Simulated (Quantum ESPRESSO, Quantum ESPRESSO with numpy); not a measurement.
Records of electronic-structure calculations.

```xyz
2
Lattice="0.000 2.320 2.320 2.320 0.000 2.320 2.320 2.320 0.000" Properties=species:S:1:pos:R:3 pbc="T T T" subject="NaF (Villiaumite): band edges, effective masses and transport" method="DFT PBEsol, scalar-relativistic, plane waves, PseudoDojo norm-conserving pseudopotentials" program="Quantum ESPRESSO 7.5 and Quantum ESPRESSO with numpy post-processing" settings_of_one_run="cutoff 88 Ry, 8×8×8 k-mesh, fixed occupations, 16 bands" cost="4 runs, 44 s in all on 4 MPI ranks of Arm Neoverse V1, shared host (the runs of this entry)" notes="Semilocal functionals usually give gaps that are too small, and light masses that are too light along with them. Without spin–orbit coupling the valence top is threefold; the coupling would split off one band and change the heavy-hole masses." gap="6.180 eV, direct" valence_band_maximum="Γ" conduction_band_minimum="Γ" electron_masses_m="0.56, 0.56, 0.56" hole_masses_along_100_from_the_top_branch_down_m="6.26, 6.26, 1.06" hole_masses_along_111_from_the_top_branch_down_m="8.21, 8.21, 0.982" seebeck_coefficient_at_300_k_n_type_1e19_cm_minus3_x_y_z="-230, -230, -230 µV/K" seebeck_coefficient_at_300_k_p_type_1e19_cm_minus3_x_y_z="625, 625, 625 µV/K"
Na    0.000    0.000    0.000
F     2.320    2.320    2.320
```

[Launcher and loader lines and one remark on files are left out of these logs.]

[Logs are printed without paths, hosts, clocks, repeated set-up lines and the standing remarks that a program may print on its own settings, such as how far it seeks lower states.]

[Hosts, paths, dates, database ids (printed as entryN), source tags and the programs' standing remarks are cut or masked in the printed files.]
